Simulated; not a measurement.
# SnPbS2 (model structure) sheet: optical absorption

Wanted: the polarisability per area and the absorbance of a SnPbS2 (model structure) sheet. The cell was made here by substitution or stacking, whether or not such a phase is known.

Calculated with an electronic-structure code; DFT, PBE, plane-wave PAW, default files, scalar-relativistic, independent-particle optical response without local fields.

## Step 1: Set-up

The cell holds 4 atoms: 1 Pb, 1 Sn and 2 S. Its edges and angles: a = 4.390 Å, b = 4.038 Å, c = 29.726 Å, α = 90.0°, β = 90.0°, γ = 90.0°. The Sn of the upper face replaced by Pb in a single layer of SnS. Vacuum lies along c. The height across the vacuum is the one that the program set for its solve, not the one typed.

As a file:

```cif
data_structure
_symmetry_space_group_name_H-M 'P 1'
_symmetry_Int_Tables_number 1
_cell_length_a 4.3900
_cell_length_b 4.0385
_cell_length_c 29.7264
_cell_angle_alpha 90.000
_cell_angle_beta 90.000
_cell_angle_gamma 90.000
_cell_volume 527.01
loop_
_atom_site_label
_atom_site_type_symbol
_atom_site_fract_x
_atom_site_fract_y
_atom_site_fract_z
_atom_site_occupancy
Pb1 Pb 0.00000 0.00000 0.36817 1
Sn2 Sn 0.50000 0.50000 0.26849 1
S3 S 0.09910 0.00000 0.27986 1
S4 S 0.59910 0.50000 0.35680 1
```

## Step 2: Relaxation

The structure was built or cut out here, so it is relaxed before any spectrum is computed.

This step: DFT, PBE, plane-wave PAW, default files, scalar-relativistic, relaxation.

Input file input.yaml:

```yaml
crystal:
  lattice:
    - [4.38995123, 0.0, 0.0]
    - [0.0, 4.03847152, 0.0]
    - [0.0, 0.0, 18.92544]
  atoms:
    - { symbol: Pb, position: [0.0, 0.0, 0.57828634] }
    - { symbol: Sn, position: [0.5, 0.5, 0.42171366] }
    - { symbol: S, position: [0.0991, 0.0, 0.43957685] }
    - { symbol: S, position: [0.5991, 0.5, 0.56042315] }
  periodic: [true, true, false]
kpoints:
  mp_grid: { grid: [6, 7, 1] }
scf:
  occupations: { method: fermi_dirac, width: 0.05 }
hamiltonian:
  xc: pbe
  pseudopotentials: { kind: paw }
output:
  forces: true
  stress: true
relax:
  f_tol: 0.02
  max_steps: 50
  cell: {}
```

Launch:

```console
$ dft run input.yaml --threads 4 --pin off --max-ram 8192MiB --backend cpu --events-out ev --progress --plain --runs-dir out
```

Numbers of over 12 decimals in the logs are rounded to 6 here.

The log of the run:

```text
Warning: crystal.periodic: the lattice vector that does not repeat stood 0.000° off the slab's normal, 18.925 Å along it as the deck builds it. The run solves the slab on a vector along the normal, 29.726 Å long, with every atom where it was (on the deck's vector they left 15.96 Å outside them, and the widest stretch free of ions among them is 2.29 Å). A fractional position that the run reports is one of the run's ce [...]
crystal.periodic: the lattice vector that does not repeat stood 0.000° off the slab's normal, 18.925 Å along it as the deck builds it. The run solves the slab on a vector along the normal, 29.726 Å long, with every atom where it was (on the deck's vector they left 15.96 Å outside them, and the widest stretch free of ions among them is 2.29 Å). A fractional position that the run reports is one of the run's cell, which [...]
Engine: dft, x86_64-unknown-linux-gnu
Pseudopotentials: kind: paw
Pseudopotential: Pb, paw, valence charge 14, recommended cutoff 420 eV (normal), Pb.paw
Pseudopotential: Sn, paw, valence charge 14, recommended cutoff 420 eV (normal), Sn.paw
Pseudopotential: S, paw, valence charge 6, recommended cutoff 420 eV (normal), S.paw
Functional definition: PBE
  parameter kappa = 0.804
  parameter beta = 0.066725
  exchange = pbe_x(kappa = kappa, mu = beta*pi^2/3)
  correlation = pbe_c(beta = beta)
Crystal: 4 atoms, lattice volume = 527.010 Å³
Basis set: ecut = 420 eV, 10257 PW (Γ), exchange–correlation on 60×54×400 points (8 copies of the dense FFT grid, shifted against one another)
Bands: 24, of which v1, the nominal top of the filled ones, is band 20 counted from 1 (19 counted from 0)
Symmetry: 2 space group operations
Space group: Pm (ITA 6), of the structure as read, at distance tolerance 8.1e-5 Å
k-points: 16 of 42 (time reversal used)
Non-local potential: Pb, projectors of the file, l = 0: 2, l = 1: 2, l = 2: 2, l = 3: 2
Non-local potential: Sn, projectors of the file, l = 0: 2, l = 1: 2, l = 2: 2, l = 3: 2
Non-local potential: S, projectors of the file, l = 0: 2, l = 1: 2, l = 2: 2
PAW form: soft (Blöchl's): semilocal exchange-correlation on the pseudo side does not see the compensation charge
PAW one-centre angular grid: Pb, 590 points (default); XC on 64 Gauss nodes
PAW one-centre angular grid: Sn, 590 points (default); XC on 64 Gauss nodes
PAW one-centre angular grid: S, 110 points (default); XC on 64 Gauss nodes
Initial density: superposition of atomic densities (neutral atoms: chi_scale 0, normalization atom), corrected by the library's trained network
Initial wavefunctions: pseudopotential atomic-orbital guess
Functional: x = pbe(κ = 0.804, μ = 0.219515), c = pbe(β = 0.066725)
SCF iter   1: F=—  HF=-19736.454642 eV  |F-HF|=—  |Δ(HF+E_count)|=         —  Δρ=9.49e-4  dr2=2.51e-2  ethr=1.77e-3  ⟨swp⟩=12.1  Hψ=2806  notcnv=0
preconditioner: auto → Resta (q_TF=auto, 1.775 Å⁻¹)  ε∞=1.5  [insulator: Δε(μ)=1.737 eV  Ē_g=14.913 eV  σ=0.050 eV  W_gap=1.00  n_scr=52 (ndim 8)  ℏωp=10.2 eV  f_vac=0.758  D(μ)=0.00/eV (n_scr^D=0)  ε∞_Penn≈1.5  vacuum switching on, ρ_ref=1.6e-2 e/Å³]
SCF iter   2: F=—  HF=-19736.459090 eV  |F-HF|=—  |Δ(HF+E_count)|=   4.45e-3  Δρ=1.02e-3  dr2=6.39e-2  ethr=6.28e-5  ⟨swp⟩=4.1  Hψ=1062  notcnv=0
SCF iter   3: F=—  HF=-19736.451419 eV  |F-HF|=—  |Δ(HF+E_count)|=   7.67e-3  Δρ=2.84e-4  dr2=1.75e-3  ethr=6.28e-5  ⟨swp⟩=3.0  Hψ=574  notcnv=0
SCF iter   4: F=—  HF=-19736.451596 eV  |F-HF|=—  |Δ(HF+E_count)|=   1.77e-4  Δρ=1.92e-4  dr2=4.28e-4  ethr=4.38e-6  ⟨swp⟩=2.8  Hψ=679  notcnv=0
SCF iter   5: F=—  HF=-19736.451582 eV  |F-HF|=—  |Δ(HF+E_count)|=   1.46e-5  Δρ=5.62e-5  dr2=2.36e-5  ethr=1.07e-6  ⟨swp⟩=3.1  Hψ=714  notcnv=0
SCF iter   6: F=—  HF=-19736.451658 eV  |F-HF|=—  |Δ(HF+E_count)|=   7.62e-5  Δρ=1.68e-5  dr2=2.13e-6  ethr=5.90e-8  ⟨swp⟩=3.5  Hψ=868  notcnv=0
SCF iter   7: F=—  HF=-19736.451659 eV  |F-HF|=—  |Δ(HF+E_count)|=   8.14e-7  Δρ=5.84e-6  dr2=1.27e-7  ethr=5.33e-9  ⟨swp⟩=2.8  Hψ=695  notcnv=0
SCF iter   8: F=-19736.451659 eV  HF=-19736.451659 eV  |F-HF|=1.13e-8  |Δ(HF+E_count)|=   1.48e-7  Δρ=1.10e-6  dr2=7.33e-9  ethr=2.50e-10  ⟨swp⟩=6.4  Hψ=1773  notcnv=0
SCF 1 converged in 8 iterations: F = -19736.451659 eV  dr2 = 7.33e-9
  greatest PAW one-centre occupation: 0.992 electrons in one spin orbital (limit 2), on the Sn atom at site 1 (counted from 0), in its partial waves of l = 2
relax step   1: F+E_penalty+E_count = -19736.45165893 eV  Δ(F+E_penalty+E_count) = +0.000e0 eV  max|allowed force component| = 5.958e-1 eV/Å  Δτ_max = 0.0000 Å  P = +1.269 N/m  Ω = 527.010 Å³  fix = [c, alpha, beta]  reactions: c +0.000 N/m; beta +0.000 N/m/rad  (8 SCF iters, dr2 threshold 1.00e-7 eV, accepted)
Crystal: 4 atoms, lattice volume = 535.653 Å³
Basis set: ecut = 420 eV, 10429 PW (Γ), exchange–correlation on 60×54×400 points (8 copies of the dense FFT grid, shifted against one another)
Initial density: handed on by an earlier stage of this run
Initial wavefunctions: those handed on with the density
iter 1 solved again at ethr=4.48e-4 eV; its pass at ethr=3.10e-3 eV (dr2=1.79e-1 eV) is discarded
SCF iter   1: F=—  HF=-19736.525911 eV  |F-HF|=—  |Δ(HF+E_count)|=         —  Δρ=2.45e-3  dr2=1.79e-1  ethr=4.48e-4  ⟨swp⟩=2.0  Hψ=3189  notcnv=0
preconditioner: auto → Resta (q_TF=auto, 1.770 Å⁻¹)  ε∞=1.6  [insulator: Δε(μ)=1.459 eV  Ē_g=11.782 eV  σ=0.050 eV  W_gap=1.00  n_scr=52 (ndim 8)  ℏωp=8.8 eV  f_vac=0.760  D(μ)=0.00/eV (n_scr^D=0)  ε∞_Penn≈1.6  vacuum switching on, ρ_ref=1.0e-2 e/Å³]
SCF iter   2: F=—  HF=-19736.543425 eV  |F-HF|=—  |Δ(HF+E_count)|=   1.75e-2  Δρ=2.41e-3  dr2=4.04e-1  ethr=4.47e-4  ⟨swp⟩=5.2  Hψ=971  notcnv=0  defer=1  recentre
SCF iter   3: F=—  HF=-19736.501376 eV  |F-HF|=—  |Δ(HF+E_count)|=   4.20e-2  Δρ=1.29e-3  dr2=2.98e-2  ethr=4.47e-4  ⟨swp⟩=4.3  Hψ=868  notcnv=0  defer=2
SCF iter   4: F=—  HF=-19736.496713 eV  |F-HF|=—  |Δ(HF+E_count)|=   4.66e-3  Δρ=3.94e-4  dr2=7.01e-4  ethr=7.44e-5  ⟨swp⟩=3.1  Hψ=682  notcnv=0  defer=1
SCF iter   5: F=—  HF=-19736.496979 eV  |F-HF|=—  |Δ(HF+E_count)|=   2.66e-4  Δρ=1.46e-4  dr2=1.10e-4  ethr=1.75e-6  ⟨swp⟩=3.3  Hψ=796  notcnv=0
SCF iter   6: F=—  HF=-19736.496954 eV  |F-HF|=—  |Δ(HF+E_count)|=   2.45e-5  Δρ=4.25e-5  dr2=1.28e-5  ethr=2.76e-7  ⟨swp⟩=2.6  Hψ=776  notcnv=0
SCF iter   7: F=—  HF=-19736.496953 eV  |F-HF|=—  |Δ(HF+E_count)|=   8.93e-7  Δρ=1.33e-5  dr2=1.00e-6  ethr=3.21e-8  ⟨swp⟩=2.8  Hψ=778  notcnv=0
SCF iter   8: F=-19736.496953 eV  HF=-19736.496953 eV  |F-HF|=1.48e-7  |Δ(HF+E_count)|=   3.14e-7  Δρ=5.81e-6  dr2=3.01e-7  ethr=1.00e-9  ⟨swp⟩=7.2  Hψ=2015  notcnv=0
[...]
SCF iter   4: F=—  HF=-19736.518761 eV  |F-HF|=—  |Δ(HF+E_count)|=   2.97e-4  Δρ=2.31e-4  dr2=3.04e-4  ethr=3.40e-6  ⟨swp⟩=3.0  Hψ=721  notcnv=0
SCF iter   5: F=—  HF=-19736.518751 eV  |F-HF|=—  |Δ(HF+E_count)|=   1.09e-5  Δρ=5.28e-5  dr2=1.03e-5  ethr=7.61e-7  ⟨swp⟩=3.0  Hψ=742  notcnv=0
SCF iter   6: F=—  HF=-19736.518752 eV  |F-HF|=—  |Δ(HF+E_count)|=   1.41e-6  Δρ=1.44e-5  dr2=1.03e-6  ethr=2.58e-8  ⟨swp⟩=3.1  Hψ=867  notcnv=0
SCF iter   7: F=-19736.518752 eV  HF=-19736.518752 eV  |F-HF|=5.12e-8  |Δ(HF+E_count)|=   2.73e-7  Δρ=5.38e-6  dr2=1.25e-7  ethr=1.00e-9  ⟨swp⟩=7.0  Hψ=1856  notcnv=0
SCF 3 converged in 7 iterations: F = -19736.518752 eV  dr2 = 1.25e-7
relax step   3: F+E_penalty+E_count = -19736.51875228 eV  Δ(F+E_penalty+E_count) = -2.180e-2 eV  max|allowed force component| = 1.020e-1 eV/Å  Δτ_max = 0.0679 Å  P = +0.133 N/m  Ω = 536.955 Å³  energy of the carried Pulay correction = -2.609e-4 eV  fix = [c, alpha, beta]  reactions: c +0.000 N/m; beta -0.000 N/m/rad  (7 SCF iters, dr2 threshold 4.00e-7 eV, accepted)
[...]
relax step   4: F+E_penalty+E_count = -19736.52318660 eV  Δ(F+E_penalty+E_count) = -4.434e-3 eV  max|allowed force component| = 7.066e-2 eV/Å  Δτ_max = 0.0289 Å  P = -0.049 N/m  Ω = 537.168 Å³  energy of the carried Pulay correction = -2.665e-4 eV  fix = [c, alpha, beta]  reactions: c +0.000 N/m; beta +0.000 N/m/rad  (6 SCF iters, dr2 threshold 4.00e-7 eV, accepted)
[...]
relax step   5: F+E_penalty+E_count = -19736.52590361 eV  Δ(F+E_penalty+E_count) = -2.717e-3 eV  max|allowed force component| = 3.340e-2 eV/Å  Δτ_max = 0.0143 Å  P = -0.072 N/m  Ω = 536.425 Å³  energy of the carried Pulay correction = -2.472e-4 eV  fix = [c, alpha, beta]  reactions: c +0.000 N/m; beta +0.000 N/m/rad  (6 SCF iters, dr2 threshold 3.12e-7 eV, accepted)
[...]
relax step   6: F+E_penalty+E_count = -19736.52618251 eV  Δ(F+E_penalty+E_count) = -2.789e-4 eV  max|allowed force component| = 1.004e-1 eV/Å  Δτ_max = 0.0789 Å  P = +0.233 N/m  Ω = 526.903 Å³  energy of the carried Pulay correction = +2.844e-6 eV  fix = [c, alpha, beta]  reactions: c +0.000 N/m; beta -0.000 N/m/rad  (9 SCF iters, dr2 threshold 8.13e-8 eV, accepted)
[...]
relax step   7: F+E_penalty+E_count = -19736.53039933 eV  Δ(F+E_penalty+E_count) = -4.217e-3 eV  max|allowed force component| = 1.162e-2 eV/Å  Δτ_max = 0.0426 Å  P = -0.016 N/m  Ω = 530.855 Å³  energy of the carried Pulay correction = -1.015e-4 eV  fix = [c, alpha, beta]  reactions: c +0.000 N/m; beta +0.000 N/m/rad  (6 SCF iters, dr2 threshold 4.00e-7 eV, accepted)
Basis set: ecut = 420 eV, 10285 PW (Γ), exchange–correlation on 60×60×400 points (8 copies of the dense FFT grid, shifted against one another)
Initial wavefunctions: pseudopotential atomic-orbital guess (no wavefunctions were taken with the density)
iter 1 solved again at ethr=5.26e-7 eV; its pass at ethr=3.10e-3 eV (dr2=2.11e-4 eV) is discarded
SCF iter   1: F=—  HF=-19736.530475 eV  |F-HF|=—  |Δ(HF+E_count)|=         —  Δρ=1.58e-5  dr2=3.92e-7  ethr=5.26e-7  ⟨swp⟩=5.6  Hψ=4125  notcnv=0
eigensolver tolerance schedule: the retry pair's looser diagonalisation over-reported the residual by 536.60 of it (diagonalisation noise at 0.10 of the residual, at the tolerance the schedule requests for it); recorded, not acted on — ethr = c·dr2/N_el stays at c = 1.0e-1
preconditioner: auto → Resta (q_TF=auto, 1.773 Å⁻¹)  ε∞=1.5  [insulator: Δε(μ)=1.509 eV  Ē_g=14.883 eV  σ=0.050 eV  W_gap=1.00  n_scr=52 (ndim 8)  ℏωp=10.2 eV  f_vac=0.761  D(μ)=0.00/eV (n_scr^D=0)  ε∞_Penn≈1.5  vacuum switching on, ρ_ref=1.6e-2 e/Å³]
SCF iter   2: F=—  HF=-19736.530530 eV  |F-HF|=—  |Δ(HF+E_count)|=   5.53e-5  Δρ=7.93e-6  dr2=8.58e-8  ethr=9.79e-10  ⟨swp⟩=4.0  Hψ=1145  notcnv=0
SCF iter   3: F=—  HF=-19736.530540 eV  |F-HF|=—  |Δ(HF+E_count)|=   9.93e-6  Δρ=3.62e-6  dr2=9.49e-8  ethr=2.14e-10  ⟨swp⟩=3.5  Hψ=818  notcnv=0
SCF iter   4: F=—  HF=-19736.530543 eV  |F-HF|=—  |Δ(HF+E_count)|=   3.36e-6  Δρ=1.83e-6  dr2=1.18e-7  ethr=2.14e-10  ⟨swp⟩=2.6  Hψ=653  notcnv=0
SCF iter   5: F=—  HF=-19736.530544 eV  |F-HF|=—  |Δ(HF+E_count)|=   6.14e-7  Δρ=7.87e-7  dr2=1.73e-8  ethr=2.14e-10  ⟨swp⟩=2.1  Hψ=434  notcnv=0
SCF iter   6: F=—  HF=-19736.530544 eV  |F-HF|=—  |Δ(HF+E_count)|=   2.54e-7  Δρ=2.13e-7  dr2=9.67e-10  ethr=4.32e-11  ⟨swp⟩=2.1  Hψ=523  notcnv=0
SCF iter   7: F=—  HF=-19736.530544 eV  |F-HF|=—  |Δ(HF+E_count)|=   2.08e-8  Δρ=4.95e-8  dr2=7.17e-11  ethr=2.42e-12  ⟨swp⟩=2.4  Hψ=745  notcnv=0
SCF iter   8: F=-19736.530544 eV  HF=-19736.530544 eV  |F-HF|=6.84e-10  |Δ(HF+E_count)|=  4.73e-11  Δρ=1.19e-8  dr2=9.24e-13  ethr=1.00e-12  ⟨swp⟩=9.3  Hψ=2544  notcnv=0
SCF 8 converged in 8 iterations: F = -19736.530544 eV  dr2 = 9.24e-13
relax step   8: F+E_penalty+E_count = -19736.53054407 eV  Δ(F+E_penalty+E_count) = -1.447e-4 eV  max|allowed force component| = 1.156e-2 eV/Å  Δτ_max = 0.0000 Å  P = -0.016 N/m  Ω = 530.855 Å³  fix = [c, alpha, beta]  reactions: c +0.000 N/m; beta +0.000 N/m/rad  stress off target by 2.83e-2 N/m on what of the cell is left free  SCF on the basis re-selected at this cell (its energy is not comparable with the rows above)  (8 SCF iters)
basis re-selected at this cell: Δ(F+E_penalty+E_count) = -1.447e-4 eV, ΔP = -0.000 N/m vs the last step (what re-selecting the basis moved, of the pressure what is left beyond the Pulay correction that the steps carried, after the strain that the cell walked since its last selection, with what the two solves' SCF thresholds leave and, on support functions, any second-order correction that the steps lacked; it is no measure of the basis error at this ecutwfc). The dense FFT grid was sized anew with the basis: this SCF ran on 30×30×200 points, the steps before it on 30×27×200, so part of this shift can come from that change (see relax.cell in the input reference). [rest of the remark cut]
SCF converged after 8 iterations
Free energy (F): -19736.530544 eV
Harris-Foulkes:  -19736.530544 eV  (|F-HF|=6.84e-10)
Internal energy: -19736.530544 eV  (E = F + TS)
E sigma→0 (E₀):  -19736.530544 eV
Entropy (-TS):   -0.000000 eV (-0.000 meV/atom)
Fermi energy:    -3.733563 eV
--- Per-component energies (eV) ---
  E_band       = -650.405845
  E_kinetic    = 684.135380
  E_local      = -49159.848697  (includes V_loc(G=0)·N_el)
  E_nonlocal   = 374.273835
  E_hartree    = 24272.732739
  E_xc         = -797.425254
  E_vxc        = -402.447877  (∫ρ·V_xc dr)
  E_paw        = -15737.754815  (= ΣΔE_a)
  E_vpaw       = -691.984029  (= ΣTr[D̂ρ^β])
  E_aug_tail   = 0.000052  (compensation charges beyond the density's cutoff)
  E_ewald      = 20627.356216
  E_smearing   = -0.000000  (= −TS)
  E_closure    = 0.000000  (closes the sum)
  Σ components = -19736.530544   (vs F -19736.530544, Δ=0.00e0)
--- Forces (eV/Å), atoms counted from 1 ---
  atom   1  Pb    -0.00764968     0.00000000    -0.00602350
  atom   2  Sn     0.00215811     0.00000000    -0.00847392
  atom   3  S      0.00020445    -0.00000000     0.00293781
  atom   4  S      0.00528817    -0.00000000     0.01156075
  max |Σ_I F_I| component: 1.14e-6 eV/Å
--- 2D stress c σ (N/m, compression-positive) ---
       -0.028313      -0.000000      -0.000000
       -0.000000      -0.003664      -0.000000
       -0.000000      -0.000000      -0.000000
  P = ½ c Tr σ = -0.0160 N/m
--- Relaxed structure (7 steps of the walk, 7 accepted, 1 SCFs on fresh bases) ---
  F+E_penalty+E_count = -19736.53054407 eV   max|allowed force component| = 1.156e-2 eV/Å   (the final SCF, on the basis selected at the relaxed cell)
  cell:  # Å, volume = 530.8547 Å³
    - [4.281517, 0.0, 0]
    - [0.0, 4.170955, 0.0]
    - [0, 0.0, 29.726414]
  atoms:
    - { symbol: Pb, position: [0.034972, 0.0, 0.366454] }
    - { symbol: Sn, position: [0.509772, 0.500000, 0.271316] }
    - { symbol: S, position: [0.085093, 0.0, 0.276906] }
    - { symbol: S, position: [0.568364, 0.500000, 0.358632] }
```

The job ended after 31 s (4 threads of Intel Xeon 6975P-C (Granite Rapids), shared host; peak memory 0.85 GiB; 1.7 min of CPU time).

With the open boundary the program solves in a cell lengthened to 29.7 Å along the normal; volumes below are of that cell.

The steps of the relaxation:

| step | energy less that of the first step (eV) | largest force component (eV/Å) | volume (Å³) |
| --- | --- | --- | --- |
| 1 | 0.0000 | 0.5958 | 527.01 |
| 2 | -0.0453 | 0.4064 | 535.65 |
| 3 | -0.0671 | 0.1020 | 536.96 |
| 4 | -0.0715 | 0.0707 | 537.17 |
| 5 | -0.0742 | 0.0334 | 536.43 |
| 6 | -0.0745 | 0.1004 | 526.90 |
| 7 | -0.0787 | 0.0116 | 530.85 |
| 8* | -0.0789 | 0.0116 | 530.85 |

Relaxation steps marked * repeat the geometry before them on a plane-wave basis chosen anew for their cell, so energy and pressure can jump there.

Forces are held to the 2 operations that the run works with; a distortion that breaks them can't arise in this run.

| cell as run | before | after | change |
| --- | --- | --- | --- |
| a (Å) | 4.390 | 4.282 | -2.5 % |
| b (Å) | 4.038 | 4.171 | +3.3 % |

The atoms that moved most (Å, along periodic axes as changes of fractional coordinates times the final cell, across vacuum about the mean position):

| atom | dx | dy | dz | length |
| --- | --- | --- | --- | --- |
| Pb1 | 0.150 | 0.000 | -0.051 | 0.158 |
| S4 | -0.132 | 0.000 | 0.055 | 0.142 |
| S3 | -0.060 | 0.000 | -0.088 | 0.106 |
| Sn2 | 0.042 | 0.000 | 0.084 | 0.094 |

Final coordinates:

```cif
data_structure
_symmetry_space_group_name_H-M 'P 1'
_symmetry_Int_Tables_number 1
_cell_length_a 4.2815
_cell_length_b 4.1710
_cell_length_c 29.7264
_cell_angle_alpha 90.000
_cell_angle_beta 90.000
_cell_angle_gamma 90.000
_cell_volume 530.85
loop_
_atom_site_label
_atom_site_type_symbol
_atom_site_fract_x
_atom_site_fract_y
_atom_site_fract_z
_atom_site_occupancy
Pb1 Pb 0.03497 0.00000 0.36645 1
Sn2 Sn 0.50977 0.50000 0.27132 1
S3 S 0.08509 0.00000 0.27691 1
S4 S 0.56836 0.50000 0.35863 1
```

The relaxation ends with a largest force component of 0.012 eV/Å.

(Continued in part 2 of 2.)

[Logs are printed without paths, hosts, clocks, repeated set-up lines and the standing remarks that a program may print on its own settings, such as how far it seeks lower states.]

[Hosts, paths, dates, database ids (printed as entryN), source tags and the programs' standing remarks are cut or masked in the printed files.]
